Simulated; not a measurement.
# Bands by layer and vacuum level of bilayer T-MgI2, part 2 of 5

How far below the vacuum do the levels of bilayer T-MgI2 lie, and where along the normal do they sit?

DFT, PBE, plane-wave PAW, default files, scalar-relativistic (the session's first sound run).

So far, gap on the k-mesh (eV): step 2 (the crystal that the slab is cut from) 3.49.

**3. Relaxation**

System of this step: MgI2. The cell holds 6 atoms: 4 I and 2 Mg. Its edges and angles: a = 4.140 Å, b = 4.140 Å, c = 25.320 Å, α = 90.0°, β = 90.0°, γ = 120.0°. It derives from MgI2. How the cell was made: sheets cut from a layered crystal; 2 sheets. Regions: L1, 1 atom (1 I); L2, 1 atom (1 Mg); L3, 1 atom (1 I); rest, 3 atoms (2 I and 1 Mg). Vacuum lies along c.

The cut or typed positions aren't at rest, and spectra shift with geometry, so the relaxation comes first. A dispersion term is on, which sets the spacing of the sheets.

input.yaml reads:

```yaml
crystal:
  lattice:
    - [4.14, 0.0, 0.0]
    - [-2.07, 3.585345172, 0.0]
    - [0.0, 0.0, 25.32]
  atoms:
    - { symbol: I, position: [0.333333333, 0.666666667, 0.703791469] }
    - { symbol: Mg, position: [0.0, 0.0, 0.635860979] }
    - { symbol: I, position: [0.666666667, 0.333333333, 0.56793049] }
    - { symbol: I, position: [0.333333333, 0.666666667, 0.43206951] }
    - { symbol: Mg, position: [0.0, 0.0, 0.364139021] }
    - { symbol: I, position: [0.666666667, 0.333333333, 0.296208531] }
kpoints:
  mp_grid: { grid: [6, 6, 1] }
scf:
  occupations: { method: fermi_dirac, width: 0.02 }
  n_extra_bands: 8
hamiltonian:
  xc: pbe
  pseudopotentials: { kind: paw }
  dispersion: d3bj
output:
  forces: true
  write_potential: true
  volumetric_format: []
relax:
  f_tol: 0.03
  max_steps: 45
  cell: { fix: [c, alpha, beta] }
```

The run is started by

```bash
$ dft run input.yaml --threads 4 --pin off --max-ram 12288MiB --backend cpu --events-out ev --progress --plain --runs-dir out
```

Numbers of over 12 decimals in the logs are rounded to 6 here.

Output:

```text
[...]
Crystal: 6 atoms, lattice volume = 375.833 Å³
Basis set: ecut = 420 eV, 7225 PW (Γ), exchange–correlation on 60×60×360 points (8 copies of the dense FFT grid, shifted against one another)
Bands: 52, of which v1, the nominal top of the filled ones, is band 44 counted from 1 (43 counted from 0)
Symmetry: 12 space group operations
[...]
k-points: 7 of 36
[...]
SCF iter   1: F=—  HF=-33907.189150 eV  |F-HF|=—  |Δ(HF+E_count)|=         —  Δρ=6.10e-4  dr2=4.69e-3  ethr=1.77e-3  ⟨swp⟩=19.0  Hψ=2148  notcnv=0
[...]
SCF iter   6: F=-33907.189961 eV  HF=-33907.189961 eV  |F-HF|=1.89e-7  |Δ(HF+E_count)|=   1.03e-6  Δρ=3.73e-6  dr2=8.40e-8  ethr=1.14e-10  ⟨swp⟩=8.7  Hψ=2553  notcnv=0
SCF 1 converged in 6 iterations: F = -33907.189961 eV  dr2 = 8.40e-8
[...]
relax step   1: F+E_penalty+E_count = -33907.18996104 eV  Δ(F+E_penalty+E_count) = +0.000e0 eV  max|allowed force component| = 2.384e-1 eV/Å  Δτ_max = 0.0000 Å  P = -0.432 GPa  Ω = 375.833 Å³  fix = [c, alpha, beta]  reactions: c -0.617 GPa  (6 SCF iters, dr2 threshold 1.00e-7 eV, accepted)
Crystal: 6 atoms, lattice volume = 378.908 Å³
Basis set: ecut = 420 eV, 7315 PW (Γ), exchange–correlation on 60×60×360 points (8 copies of the dense FFT grid, shifted against one another)
[...]
iter 1 solved again at ethr=2.01e-5 eV; its pass at ethr=3.10e-3 eV (dr2=1.77e-2 eV) is discarded
SCF iter   1: F=—  HF=-33907.191943 eV  |F-HF|=—  |Δ(HF+E_count)|=         —  Δρ=2.68e-3  dr2=2.76e-2  ethr=2.01e-5  ⟨swp⟩=4.6  Hψ=1951  notcnv=0
eigensolver tolerance schedule calibrated: the retry pair's looser diagonalisation under-reported the residual by θ = 0.36 (0.16/decade); ethr = c·dr2/N_el runs at the constant in force after the calibration composes with the one it found (an armed cap, an earlier calibration), c = 3.8e-2
[...]
SCF iter   2: F=—  HF=-33907.187853 eV  |F-HF|=—  |Δ(HF+E_count)|=   4.09e-3  Δρ=1.24e-3  dr2=3.97e-3  ethr=1.18e-5  ⟨swp⟩=4.0  Hψ=802  notcnv=0
[...]
SCF iter   7: F=-33907.188031 eV  HF=-33907.188031 eV  |F-HF|=3.27e-8  |Δ(HF+E_count)|=   3.69e-7  Δρ=2.15e-6  dr2=2.31e-8  ethr=2.56e-10  ⟨swp⟩=10.1  Hψ=2413  notcnv=0
SCF 2 converged in 7 iterations: F = -33907.188031 eV  dr2 = 2.31e-8
relax step   2: F+E_penalty+E_count = -33907.18803070 eV  Δ(F+E_penalty+E_count) = +1.930e-3 eV  max|allowed force component| = 2.308e-1 eV/Å  Δτ_max = 0.1397 Å  P = +0.127 GPa  Ω = 378.908 Å³  energy of the carried Pulay correction = -1.404e-4 eV  fix = [c, alpha, beta]  (7 SCF iters, dr2 threshold 6.00e-7 eV, rejected (line search))
Crystal: 6 atoms, lattice volume = 375.538 Å³
[...]
SCF iter   9: F=-33907.209957 eV  HF=-33907.209957 eV  |F-HF|=7.28e-12  |Δ(HF+E_count)|=  4.73e-10  Δρ=7.86e-8  dr2=2.98e-11  ethr=1.00e-12  ⟨swp⟩=7.7  Hψ=1843  notcnv=0
SCF 3 converged in 9 iterations: F = -33907.209957 eV  dr2 = 2.98e-11
relax step   3: F+E_penalty+E_count = -33907.20995704 eV  Δ(F+E_penalty+E_count) = -2.000e-2 eV  max|allowed force component| = 7.989e-3 eV/Å  Δτ_max = 0.0591 Å  P = -0.064 GPa  Ω = 375.538 Å³  energy of the carried Pulay correction = +1.354e-5 eV  fix = [c, alpha, beta]  reactions: c -0.027 GPa  (9 SCF iters, accepted)
[...]
relax step   4: F+E_penalty+E_count = -33907.21036291 eV  Δ(F+E_penalty+E_count) = -4.059e-4 eV  max|allowed force component| = 2.109e-3 eV/Å  Δτ_max = 0.0023 Å  P = -0.020 GPa  Ω = 374.508 Å³  energy of the carried Pulay correction = +6.083e-5 eV  fix = [c, alpha, beta]  reactions: c -0.000 GPa  (5 SCF iters, dr2 threshold 1.73e-8 eV, accepted)
[...]
SCF iter   1: F=—  HF=-33907.210278 eV  |F-HF|=—  |Δ(HF+E_count)|=         —  Δρ=2.98e-6  dr2=3.34e-8  ethr=6.51e-6  ⟨swp⟩=4.7  Hψ=2775  notcnv=0  defer=1
eigensolver tolerance schedule: the retry pair's looser diagonalisation over-reported the residual by 171242.41 of it (diagonalisation noise at an unbounded share of the residual, at the tolerance the schedule requests for it); recorded, not acted on — ethr = c·dr2/N_el stays at c = 1.0e-1
SCF iter   2: F=—  HF=-33907.210309 eV  |F-HF|=—  |Δ(HF+E_count)|=   3.12e-5  Δρ=1.75e-6  dr2=1.53e-8  ethr=3.80e-11  ⟨swp⟩=4.6  Hψ=1106  notcnv=0
[...]
SCF iter   7: F=-33907.210309 eV  HF=-33907.210309 eV  |F-HF|=3.64e-11  |Δ(HF+E_count)|=    0.00e0  Δρ=2.33e-8  dr2=1.80e-12  ethr=1.00e-12  ⟨swp⟩=11.3  Hψ=1919  notcnv=0
SCF 5 converged in 7 iterations: F = -33907.210309 eV  dr2 = 1.80e-12
relax step   5: F+E_penalty+E_count = -33907.21030909 eV  Δ(F+E_penalty+E_count) = +5.382e-5 eV  max|allowed force component| = 2.103e-3 eV/Å  Δτ_max = 0.0000 Å  P = -0.020 GPa  Ω = 374.508 Å³  fix = [c, alpha, beta]  reactions: c -0.000 GPa  stress off target by 2.92e-2 GPa on what of the cell is left free  SCF on the basis re-selected at this cell (its energy is not comparable with the rows above)  (7 SCF iters)
basis re-selected at this cell: Δ(F+E_penalty+E_count) = +5.382e-5 eV, ΔP = +0.000 GPa vs the last step (what re-selecting the basis moved, of the pressure what is left beyond the Pulay correction that the steps carried, after the strain that the cell walked since its last selection, with what the two solves' SCF thresholds leave and, on support functions, any second-order correction that the steps lacked; it is no m [...]
WARN: The input density's exchange-correlation potential varies sharply where the density is thin. Do not read a vacuum level from v_tot or v_xc, or from such a field of the output density. On a cell that repeats whose density bears no net charge and no dipole along the vacuum's axis use v_es (v_loc + v_h of the components); under efield.dipole_correction with no amplitude use v_es + v_field, which holds any external [...]
SCF converged after 7 iterations
Free energy (F): -33907.210309 eV
[...]
Internal energy: -33907.210309 eV  (E = F + TS)
E sigma→0 (E₀):  -33907.210309 eV
Fermi energy:    1.589800 eV
[...]
--- Forces (eV/Å), atoms counted from 1 ---
  atom   1  I     -0.00000000     0.00000000     0.00210332
  atom   2  Mg     0.00000000    -0.00000000    -0.00134388
  atom   3  I      0.00000000    -0.00000000     0.00056041
  atom   4  I      0.00000000     0.00000000    -0.00056041
  atom   5  Mg    -0.00000000     0.00000000     0.00134388
  atom   6  I     -0.00000000    -0.00000000    -0.00210332
  max |Σ_I F_I| component: 2.31e-18 eV/Å
--- Stress (GPa, compression-positive) ---
       -0.029213       0.000000      -0.000000
        0.000000      -0.029213       0.000000
       -0.000000       0.000000      -0.000341
  P = ⅓ Tr σ = -0.0196 GPa (-0.196 kbar)
--- Band table (eV; the first three rows and the last of 7) ---
  k-point 0: bands = [... 40 lower, -0.2574, -0.2574, -0.2078, -0.2078, 3.7438, 4.2312, 4.7045, 4.7419, ... 4 higher]
  k-point 1: bands = [... 40 lower, -0.7708, -0.4714, -0.3663, -0.2838, 4.4757, 4.6138, 5.2740, 5.4167, ... 4 higher]
  k-point 2: bands = [... 40 lower, -0.9244, -0.6967, -0.6361, -0.5205, 3.7741, 3.9588, 5.0900, 5.4009, ... 4 higher]
  k-point 6: bands = [... 40 lower, -1.2235, -1.2235, -0.8647, -0.8647, 3.9452, 4.4308, 5.8663, 5.8663, ... 4 higher]
--- Relaxed structure (4 steps of the walk, 3 accepted, 1 SCFs on fresh bases) ---
  F+E_penalty+E_count = -33907.21030909 eV   max|allowed force component| = 2.103e-3 eV/Å   (the final SCF, on the basis selected at the relaxed cell)
  cell:  # Å, volume = 374.5085 Å³
    - [4.132698, 0.0, 0]
    - [-2.066349, 3.579021, 0]
    - [0, 0, 25.32]
  atoms:
    - { symbol: I, position: [0.333333, 0.666667, 0.701394] }
    - { symbol: Mg, position: [-3.634269672597777e-19, 0, 0.635058] }
    - { symbol: I, position: [0.666667, 0.333333, 0.568855] }
    - { symbol: I, position: [0.333333, 0.666667, 0.431145] }
    - { symbol: Mg, position: [3.634269672597778e-19, 0, 0.364942] }
    - { symbol: I, position: [0.666667, 0.333333, 0.298606] }
```

Elapsed: 7.4 s, on 4 threads of Intel Xeon Platinum 8488C (Sapphire Rapids), shared host; peak memory 0.89 GiB.

The steps of the relaxation:

```
step  energy less that of the first step (eV)  largest force component (eV/Å)  pressure (GPa)  volume (Å³)
   1                                   0.0000                          0.2384           -0.43       375.83
   2                                   0.0019                          0.2308            0.13       378.91
   3                                  -0.0200                          0.0080           -0.06       375.54
   4                                  -0.0204                          0.0021           -0.02       374.51
  5*                                  -0.0203                          0.0021           -0.02       374.51
```

Relaxation steps marked * repeat the geometry before them on a plane-wave basis chosen anew for their cell, so energy and pressure can jump there. Relaxation step 2 was tried and not accepted.

Forces are held to the 12 operations that the run works with; a distortion that breaks them can't arise in this run.

```
cell as run  before  after  change
      a (Å)   4.140  4.133  -0.2 %
      b (Å)   4.140  4.133  -0.2 %
```

The atoms that moved most (Å, along periodic axes as changes of fractional coordinates times the final cell, across vacuum about the mean position):

```
atom     dx     dy      dz  length
  I6  0.000  0.000   0.061   0.061
  I1  0.000  0.000  -0.061   0.061
  I4  0.000  0.000  -0.023   0.023
  I3  0.000  0.000   0.023   0.023
 Mg2  0.000  0.000  -0.020   0.020
 Mg5  0.000  0.000   0.020   0.020
```

The relaxed structure:

```cif
data_structure
_symmetry_space_group_name_H-M 'P 1'
_symmetry_Int_Tables_number 1
_cell_length_a 4.1327
_cell_length_b 4.1327
_cell_length_c 25.3200
_cell_angle_alpha 90.000
_cell_angle_beta 90.000
_cell_angle_gamma 120.000
_cell_volume 374.51
loop_
_atom_site_label
_atom_site_type_symbol
_atom_site_fract_x
_atom_site_fract_y
_atom_site_fract_z
_atom_site_occupancy
I1 I 0.33333 0.66667 0.70139 1
Mg2 Mg 0.00000 0.00000 0.63506 1
I3 I 0.66667 0.33333 0.56885 1
I4 I 0.33333 0.66667 0.43115 1
Mg5 Mg 0.00000 0.00000 0.36494 1
I6 I 0.66667 0.33333 0.29861 1
```

This step gave:

- free energy: -33907.2103 eV
- Fermi energy: 1.590 eV
- pressure: -0.01959 GPa
- gap on the k-mesh: 3.601 eV
- ionisation potential, upper face: 6.336 eV
- upper vacuum level less the lowest empty level (Kohn–Sham affinity): 2.735 eV
- ionisation potential, lower face: 6.336 eV

The relaxation ends with a largest force component of 0.0021 eV/Å.

**4. Layer-resolved bands, DOS and potential**

This is the main run. States are solved along the surface zone's path and weighed by where they lie along the normal, since photoemission sees the top layers.

input.yaml reads:

```yaml
crystal:
  lattice:
    - [4.1326979883, 0.0, 0.0]
    - [-2.0663489942, 3.579021444, 0.0]
    - [0.0, 0.0, 25.32]
  atoms:
    - { symbol: I, position: [0.3333333333, 0.6666666667, 0.7013936852] }
    - { symbol: Mg, position: [0.0, 0.0, 0.6350581282] }
    - { symbol: I, position: [0.6666666667, 0.3333333333, 0.5688549561] }
    - { symbol: I, position: [0.3333333333, 0.6666666667, 0.4311450439] }
    - { symbol: Mg, position: [0.0, 0.0, 0.3649418718] }
    - { symbol: I, position: [0.6666666667, 0.3333333333, 0.2986063148] }
kpoints:
  mp_grid: { grid: [6, 6, 1] }
scf:
  occupations: { method: fermi_dirac, width: 0.02 }
  n_extra_bands: 12
hamiltonian:
  xc: pbe
  pseudopotentials: { kind: paw }
output:
  forces: true
  write_potential: true
  volumetric_format: []
  efg: { contact_densities: true }
  dos:
    projected: true
    de: 0.05
    e_range: [-30, 12]
    method: { smearing: { sigma: 0.12, scheme: gaussian } }
  eigenstates:
    kpoints:
      - [0.33333333, 0.33333333, 0.0]
      - [0.31666667, 0.31666667, 0.0]
      - [0.3, 0.3, 0.0]
      - [0.28333333, 0.28333333, 0.0]
      - [0.26666667, 0.26666667, 0.0]
      - [0.25, 0.25, 0.0]
      # [... 40 more points ...]
      - [0.36666667, 0.26666667, 0.0]
      - [0.35, 0.3, 0.0]
    e_range: [-8.0, 6.0]
    unfold:
      supercell_matrix: [[1, 0, 0], [0, 1, 0], [0, 0, 1]]
      layers:
        axis: 3
        edges: [0.140629, 0.398043, 0.400563, 0.599437, 0.601956, 0.859371]
```

Output:

```text
[...]
Crystal: 6 atoms, lattice volume = 374.508 Å³
Basis set: ecut = 420 eV, 7189 PW (Γ), exchange–correlation on 60×60×360 points (8 copies of the dense FFT grid, shifted against one another)
Bands: 56, of which v1, the nominal top of the filled ones, is band 44 counted from 1 (43 counted from 0)
Symmetry: 12 space group operations
[...]
k-points: 7 of 36
[...]
SCF iter   1: F=—  HF=-33905.568465 eV  |F-HF|=—  |Δ(HF+E_count)|=         —  Δρ=5.77e-4  dr2=3.08e-3  ethr=1.77e-3  ⟨swp⟩=14.3  Hψ=2255  notcnv=0  defer=6
[...]
SCF iter   8: F=-33905.569335 eV  HF=-33905.569335 eV  |F-HF|=4.30e-9  |Δ(HF+E_count)|=   2.33e-8  Δρ=3.52e-7  dr2=7.20e-10  ethr=3.21e-11  ⟨swp⟩=11.0  Hψ=2316  notcnv=0
SCF 1 converged in 8 iterations: F = -33905.569335 eV  dr2 = 7.20e-10
[...]
NSCF: frozen V_eff on 48 k-points
SCF converged after 8 iterations
an eigenvalue changed by more than its tolerance at an iteration that met the thresholds in force, so the SCF went on 1 time: the last check found none over its tolerance
Free energy (F): -33905.569335 eV
[...]
Internal energy: -33905.569335 eV  (E = F + TS)
E sigma→0 (E₀):  -33905.569335 eV
Fermi energy:    1.589812 eV
[...]
--- Forces (eV/Å), atoms counted from 1 ---
  atom   1  I     -0.00000000     0.00000000     0.09791855
  atom   2  Mg     0.00000000    -0.00000000     0.02530894
  atom   3  I      0.00000000    -0.00000000     0.01046626
  atom   4  I     -0.00000000     0.00000000    -0.01046626
  atom   5  Mg    -0.00000000     0.00000000    -0.02530894
  atom   6  I      0.00000000    -0.00000000    -0.09791855
  max |Σ_I F_I| component: 1.39e-17 eV/Å
[...]
atom   1  I  V_zz =    -3.430860   η = 0.0000   by run symmetry: allowed
            electrostatic potential = -8881.141109 V   contact ρ = 1603924.914199 e/Å³
  atom   2  Mg V_zz =    -0.026872   η = 0.0000   by run symmetry: allowed
            electrostatic potential = -1094.238204 V   contact ρ = 7796.995391 e/Å³
  atom   3  I  V_zz =    -3.839920   η = 0.0000   by run symmetry: allowed
            electrostatic potential = -8881.122447 V   contact ρ = 1603925.920975 e/Å³
  atom   4  I  V_zz =    -3.839920   η = 0.0000   by run symmetry: allowed
            electrostatic potential = -8881.122447 V   contact ρ = 1603925.920975 e/Å³
  atom   5  Mg V_zz =    -0.026872   η = 0.0000   by run symmetry: allowed
            electrostatic potential = -1094.238204 V   contact ρ = 7796.995391 e/Å³
  atom   6  I  V_zz =    -3.430860   η = 0.0000   by run symmetry: allowed
            electrostatic potential = -8881.141109 V   contact ρ = 1603924.914199 e/Å³
--- Band table (eV; the first three rows and the last of 7) ---
  k-point 0: bands = [... 40 lower, -0.2574, -0.2574, -0.2078, -0.2078, 3.7438, 4.2312, 4.7045, 4.7419, ... 8 higher]
  k-point 1: bands = [... 40 lower, -0.7708, -0.4714, -0.3663, -0.2838, 4.4757, 4.6139, 5.2740, 5.4167, ... 8 higher]
  k-point 2: bands = [... 40 lower, -0.9244, -0.6967, -0.6361, -0.5204, 3.7741, 3.9588, 5.0900, 5.4009, ... 8 higher]
  k-point 6: bands = [... 40 lower, -1.2235, -1.2235, -0.8646, -0.8646, 3.9452, 4.4308, 5.8663, 5.8663, ... 8 higher]
```

The job ended after 9.7 s (4 threads; peak memory 1.1 GiB; 36 s of CPU time).

Numbers from this step:

| Property | Result |
| --- | --- |
| free energy | -33905.5693 eV |
| share of occupied states in no projected shell | 0.0142 of the occupied states in the window |

A(k,E), total over k along the path and E. Zero: valence-band maximum.

Ten even steps from '0' (0.0 eV⁻¹) to '9' (10.6 eV⁻¹), each cell a mean:
```
222345543445555433332211234432
222122343232223333222211123322
011111223421112322222333332000
000000122122222111011122100000
112222100121112212210000001111
000000000001110000012211221100
000000000000000000000001000000
000000000000000000000000000000
000000000000000000000000000000
000000000000000000000000000000
000000000000000000000000000000
000000000012221100000000000000
111122345689998654443322211111
443335544542123555444444444444
113332233100000122222334443211
333333320000000002211100012333
443322111111111111222211122344
222222111111111111122222222222
000000000000000000000011110000
000000000000000000000000000000
000000000000000000000000000000
000000000000000000000000000000
```
Columns: k along the path (Å⁻¹) from 0 to 2.40; rows upwards: E (eV) from -5.90 to 7.13.

A(k,E), top over k along the path and E. Zero: valence-band maximum.

Ten even steps from '0' (0.01 eV⁻¹) to '9' (2.99 eV⁻¹), each cell a mean:
```
333456543456665544443222245533
222223454333333344332222234432
111122234532122433333344442111
000001122122222221111122100000
222332111222222222210000001222
110000000001110000022322232111
000000000000000000000011000000
000000000000000000000000000000
000000000000000000000000000000
000000000000000000000000000000
000000000000000000000000000000
000000000012221100000000000000
111122345689999654443322211111
443345544542223565444455454444
113432244100000133322344454211
443333320000000002211100012344
443332211111111111222221122344
222222111111111111123332223322
000000000000000000000011110000
000000000000000000000000000000
000000000000000000000000000000
000000000000000000000000000000
```
Columns: k along the path (Å⁻¹) from 0 to 2.40; rows upwards: E (eV) from -5.90 to 7.13.

A(k,E), middle over k along the path and E. Zero: valence-band maximum.

Ten even steps from '_' (0.01 eV⁻¹) to '@' (4.50 eV⁻¹), each cell a mean:
```
......::--==--::::::::::::::::::::::::::..........::::::....
............::::::....______......................::--::....
______............::..________::........::::::::::::..______
____________..........::::::::....____......::::..__________
............______....................________________......
________________________....__________................______
____________________________________________________________
____________________________________________________________
____________________________________________________________
____________________________________________________________
____________________________________________________________
____________________..::::::....____________________________
__......::::--==++**%%@@@@@@%%**======------::::::......____
------::--====----==--::....--==++====================------
__..::----::::::--..__________..::::::::::::----====--::..__
------::::::--::__________________::::....__________::------
==----::::::....__________________....::::::........::::--==
::::::::::..............................::::::::::::::::::::
____________________________________________........________
____________________________________________________________
____________________________________________________________
____________________________________________________________
```
Columns: k along the path (Å⁻¹) from 0 to 2.40; rows upwards: E (eV) from -5.90 to 7.13.

(Part 2 of 5 ends here.)

[Logs are printed without paths, hosts, clocks, repeated set-up lines and the standing remarks that a program may print on its own settings, such as how far it seeks lower states.]

[Hosts, paths, dates, database ids (printed as entryN), source tags and the programs' standing remarks are cut or masked in the printed files.]

[Maps of the electrostatic potential energy from the program leave out the sawtooth potential of an applied field or a dipole correction, so their vacuum need not be flat; work functions include it.]
